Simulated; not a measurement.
## Screening in FeAs2 (Lollingite)

How strongly does FeAs2 (Lollingite) screen? Routes: perturbation theory, a sum over states and the RPA step of G0W0.

Method: linear response on LDA, plane waves, PAW.

This is a report of a sequence of runs, with most program output left out.

In doubt: one-shot GW on d or f shells is unsure (step 4), so the values of those runs are not to be relied on.

**1. Starting point**

The structure is orthorhombic, space group Pnnm (No. 58). Conventional cell: a = 5.301 Å, b = 5.986 Å, c = 2.882 Å, α = 90.00°, β = 90.00°, γ = 90.00°. Nearest to Fe lie 6 As at 2.36 to 2.39 Å. Nearest to As lie 3 Fe at 2.36 to 2.39 Å and 1 As at 2.49 Å. Farther neighbours are not listed.

Coordinates:

```cif
data_structure
_symmetry_space_group_name_H-M 'Pnnm'
_symmetry_Int_Tables_number 58
_cell_length_a 5.3012
_cell_length_b 5.9858
_cell_length_c 2.8822
_cell_angle_alpha 90.000
_cell_angle_beta 90.000
_cell_angle_gamma 90.000
_cell_volume 91.46
loop_
_atom_site_label
_atom_site_type_symbol
_atom_site_symmetry_multiplicity
_atom_site_Wyckoff_symbol
_atom_site_fract_x
_atom_site_fract_y
_atom_site_fract_z
_atom_site_occupancy
Fe1 Fe 2 a 0.00000 0.00000 0.00000 1
As1 As 4 g 0.17630 0.36240 0.00000 1
```

The cell and positions come from the Crystallography Open Database and are kept as given unless a step says otherwise. The default PAW set here is soft_2. Its files were made with PBE.

**2. Response to a homogeneous field**

ε∞ sets how strongly the crystal screens. Perturbation theory gives it with local fields and without a sum over empty bands.

This step: dielectric response by perturbation theory, LDA, plane waves, PAW.

Contents of input.yaml:

```yaml
crystal:
  lattice:
    - [5.3012, 0.0, 0.0]
    - [0.0, 5.9858, 0.0]
    - [0.0, 0.0, 2.8822]
  atoms:
    - { symbol: Fe, position: [0.0, 0.0, 0.0] }
    - { symbol: Fe, position: [0.5, 0.5, 0.5] }
    - { symbol: As, position: [0.1763, 0.3624, 0.0] }
    - { symbol: As, position: [0.8237, 0.6376, 0.0] }
    - { symbol: As, position: [0.6763, 0.1376, 0.5] }
    - { symbol: As, position: [0.3237, 0.8624, 0.5] }
kpoints:
  mp_grid: { grid: [4, 4, 8] }
hamiltonian:
  xc: lda
scf:
  occupations: { method: fixed }
dielectric: {}
```

On the command line:

```console
$ dft run input.yaml --threads 3 --pin off --max-ram 92160MiB --backend cuda --events-out ev --progress --plain --runs-dir out --devices 1 --max-vram 13GiB  # rebuilt from the run's record
```

Run time: 85 s. Hardware: 1 × NVIDIA H100 80GB HBM3 (shared by 6 runs) with 3 threads of AMD EPYC 7R13 (Zen 3), shared host; peak memory 3.9 GiB.

This step gave:

```yaml
stated_error_of_eps_infinity: 0.21
```

One over ε∞ averages 0.03, well under the quarter of exact exchange in PBE0, which by this rule of thumb may open the gap too far.

High-frequency dielectric tensor:

```
28.23  0.00  0.00
 0.00 40.77  0.00
 0.00  0.00 25.54
```

Born effective charge (e), principal values of the symmetric part by kind of site:

```tsv
atom	atoms with these values	low	middle	high	mean
Fe1	2	-7.16	-6.96	-5.64	-6.59
As3	4	3.02	3.29	3.58	3.29
```

In full for Fe1:

```
-6.44  0.30  0.00
 0.99 -6.17  0.00
 0.00  0.00 -7.16
```

**3. Independent-particle spectrum**

The independent-particle spectrum shows where the oscillator strength lies, before excitons and local fields.

This step: independent-particle optics on LDA, plane waves, PAW.

Edit input.yaml of step 2 so:

```diff
@@ -18,2 +18,4 @@
   occupations: { method: fixed }
-dielectric: {}
+  n_extra_bands: 62
+output:
+  optics: { e_range: [0, 25], de: 0.1, sigma: 0.2 }
```

It took 57 s on 1 × NVIDIA H100 80GB HBM3 (shared by 6 runs) with 3 threads; peak memory 2.6 GiB.

Numbers from this step:

```yaml
eps_infinity_without_local_fields_xx_yy_zz: 28.96, 42.31, 26.35
electrons_in_the_f_sum_xx_yy_zz: 37.41, 37.28, 37.41
bands_in_the_explicit_sum_the_static_value_is_completed_to_all_bands: 108
```

The sum gives ε∞ = 28.96, 42.31 and 26.35 without local fields.

The ε₂ has structure finer than the step of the table below, so its rows give means over 0.5 eV, whole bins alone (the curve runs from 0 to 25 eV). Peaks (eV: height): xx 2.70: 33.8; yy 0.70: 27.9, 2.30: 36.3; zz 3.10: 50.5.

Independent particles, no local fields, Gaussian width 0.2 eV. The ε₂ by photon energy; means over each step:

```tsv
photon energy (eV)	xx	yy	zz
0.5	1.07	16.0	3.38
1.0	9.26	18.6	8.03
1.5	17.6	23.0	7.40
2.0	20.9	28.7	9.64
2.5	32.7	31.5	19.1
3.0	30.2	27.6	45.1
3.5	26.0	23.1	40.0
4.0	23.2	20.1	27.3
4.5	20.9	17.6	17.6
5.0	18.5	13.7	12.3
5.5	13.5	9.33	8.64
6.0	7.89	6.04	5.51
6.5	5.45	4.44	3.89
7.0	5.16	5.25	3.65
7.5	4.84	5.86	3.68
8.0	4.34	5.36	3.60
8.5	4.30	4.45	3.42
9.0	3.88	4.14	3.40
9.5	3.61	3.92	3.63
10.0	2.86	3.28	3.11
10.5	2.35	2.91	2.89
11.0	2.10	2.41	2.63
11.5	1.87	2.09	2.27
12.0	1.57	1.96	2.08
12.5	1.43	1.71	1.91
13.0	1.29	1.49	1.73
13.5	1.14	1.32	1.58
14.0	1.07	1.22	1.36
14.5	0.981	1.11	1.24
15.0	0.884	0.967	1.05
15.5	0.789	0.868	0.909
16.0	0.655	0.744	0.851
16.5	0.567	0.653	0.759
17.0	0.497	0.577	0.652
17.5	0.469	0.518	0.570
18.0	0.457	0.480	0.518
18.5	0.440	0.450	0.463
19.0	0.390	0.413	0.418
19.5	0.343	0.383	0.373
20.0	0.314	0.342	0.342
20.5	0.286	0.308	0.299
21.0	0.272	0.278	0.279
21.5	0.254	0.252	0.265
22.0	0.238	0.234	0.262
22.5	0.220	0.225	0.258
23.0	0.208	0.223	0.242
23.5	0.201	0.217	0.226
24.0	0.194	0.202	0.217
24.5	0.188	0.188	0.208
```

Independent particles, no local fields, Gaussian width 0.2 eV. Loss function against photon energy; read off at these points:

```tsv
photon energy (eV)	xx	yy	zz
0.0	0	0	0
1.0	0.00717	0.0183	0.0132
2.0	0.0146	0.0197	0.0110
3.0	0.0317	0.0348	0.0159
4.0	0.0431	0.0490	0.0309
5.0	0.0467	0.0561	0.0483
6.0	0.0548	0.0837	0.0627
7.0	0.115	0.172	0.152
8.0	0.148	0.145	0.201
9.0	0.161	0.182	0.251
10.0	0.158	0.187	0.247
11.0	0.211	0.212	0.267
12.0	0.248	0.272	0.317
13.0	0.305	0.310	0.354
14.0	0.392	0.389	0.403
15.0	0.460	0.451	0.451
16.0	0.547	0.555	0.601
17.0	0.806	0.755	0.728
18.0	1.24	1.12	1.05
19.0	1.60	1.57	1.50
20.0	2.54	2.25	2.28
21.0	3.62	3.42	3.52
21.5	3.92	3.97	3.73
21.7	3.94	4.05	3.66
22.0	3.90	4.06	3.45
23.0	3.04	2.98	2.94
24.0	2.07	2.26	2.16
25.0	1.48	1.51	1.61
```

Independent particles, no local fields, Gaussian width 0.2 eV. Table of ε₁ by photon energy:

```tsv
photon energy (eV)	xx	yy	zz
0	28.9	42.2	26.3
1	35.3	25.0	23.9
2	30.8	25.3	27.6
3	6.07	3.41	25.6
4	-1.03	-1.98	-11.9
5	-7.41	-7.59	-10.2
6	-9.02	-5.98	-7.56
7	-4.24	-1.46	-3.28
8	-3.28	-2.88	-2.19
9	-3.01	-2.38	-1.48
10	-3.14	-2.62	-1.75
11	-2.35	-2.36	-1.70
12	-1.96	-1.83	-1.50
13	-1.60	-1.61	-1.38
14	-1.26	-1.29	-1.23
15	-1.07	-1.10	-1.11
16	-0.874	-0.886	-0.831
17	-0.607	-0.657	-0.686
18	-0.402	-0.444	-0.476
19	-0.302	-0.305	-0.323
20	-0.157	-0.188	-0.180
21	-0.0336	-0.0650	-0.0345
22	0.0638	0.0555	0.0852
23	0.159	0.158	0.154
24	0.237	0.221	0.231
25	0.302	0.296	0.291
```

**4. RPA screening from the G0W0 run**

Now the one-shot GW correction: screening in the RPA, then the self-energy of the levels asked for.

This step: G0W0 on LDA, plane waves, PAW.

input.yaml, the sections that differ from step 3:

```yaml
kpoints:
  mp_grid: { grid: [4, 4, 6] }
scf:
  occupations: { method: fixed }
gw:
  n_empty_bands: 724
  ecut_chi: 230.0
  qp_bands: [v2, c2]
  qp_kpoints: band_edges
  screening: { model: contour_deformation }
# crystal, hamiltonian: as in step 3
# output: removed
```

It took 4.8 min on 1 × NVIDIA H100 80GB HBM3 (shared by 6 runs) with 3 threads; peak memory 5.4 GiB; 8.7 min of CPU time.

This step gave:

```
bands summed                                 : 770
RPA ε∞ on this mesh (eigenvalues)            : 25.89, 28.44, 41.29
plane waves in the screening matrix          : 757
G0W0 gap on the mesh                         : 0.3436 eV
k of the valence top                         : 0, 0, 0
k of the conduction bottom                   : 0, 0, 0.1667
starting gap on the mesh                     : 0.2540 eV
least direct G0W0 gap on the computed points : 0.5977 eV
```

The gap on the mesh goes from 0.25 eV to 0.34 eV, a correction of +0.09 eV, though a band edge has moved to another state.

Mean over the mesh in bins of 0.25 1/Å. The static inverse dielectric function, diagonal by length of q+G:

length of q+G (Å⁻¹), static inverse dielectric function, diagonal and a bar:
```
     0.31      0.055 
     0.51      0.087 #
     1.02      0.212 #####
     1.25      0.280 #######
     1.76      0.430 ############
     2.00      0.497 ##############
     2.51      0.618 ##################
     2.76      0.667 ####################
     3.01      0.711 #####################
     3.50      0.784 ########################
     3.74      0.815 #########################
     4.25      0.871 ##########################
     4.50      0.893 ###########################
     5.01      0.924 ############################
     5.25      0.935 ############################
     5.50      0.944 #############################
     6.00      0.958 #############################
     6.25      0.963 #############################
     6.75      0.972 ##############################
     7.00      0.976 ##############################
     7.50      0.982 ##############################
     7.70      0.984 ##############################
```

**5. The values together**

Times are wall times on 1 × NVIDIA H100 80GB HBM3 (shared by 6 runs) with 3 threads of AMD EPYC 7R13 (Zen 3), shared host, good to a factor of about two.

```tsv
method	mesh	ε∞, low	middle	high	mean	time
perturbation theory (local fields and xc kernel)	4×4×8 (response on 1024 points)	25.54	28.23	40.77	31.52	85 s
sum over states (no local fields)	4×4×8	26.35	28.96	42.31	32.54	57 s
RPA with local fields, on the GW mesh	4×4×6	25.89	28.44	41.29	31.87	4.8 min
```

**6. Summary of results**

| Item | Value |
| --- | --- |
| perturbation theory (local fields and xc kernel) | 25.54, 28.23, 40.77 |
| sum over states (no local fields) | 26.35, 28.96, 42.31 |
| RPA with local fields, on the GW mesh | 25.89, 28.44, 41.29 |

What this shows: Mean Born effective charge: Fe1 -6.59, As3 3.29 e. The ε₂ (xx) has its highest peak at 2.7 eV. The loss function (xx) has its highest peak at 21.7 eV. The sum without local fields gives 32.54 in the mean against 31.52 by perturbation theory; local fields lower ε∞ and the xc kernel gives part of it back, though the sum also carries the error of its own mesh. The RPA values on the 4×4×6 mesh average 1.01 times those of perturbation theory (means 31.87 and 31.52, which can hide unlike anisotropies). Without the xc kernel RPA should lie a little lower; it lies higher here. Perturbation theory sums its response on a denser mesh of its own, so the coarser sum of the GW run is the likely cause. LDA usually puts the gap too low, which tends to raise ε∞. Ions are clamped, so the lattice part of the static constant is not in these numbers.

[Paths, hosts, dates, memory and timing lines, banners, echoed tables and standing remarks are left out of the program output.]

[Logs are printed without paths, hosts, clocks, repeated set-up lines and the standing remarks that a program may print on its own settings, such as how far it seeks lower states.]

[Runs of the session that timed out or met a known fault of the program may be left out.]

[Cells called generated may have been cut or substituted from an entry of the Crystallography Open Database or the Materials Project.]

[Hosts, paths, dates, database ids (printed as entryN), source tags and the programs' standing remarks are cut or masked in the printed files.]
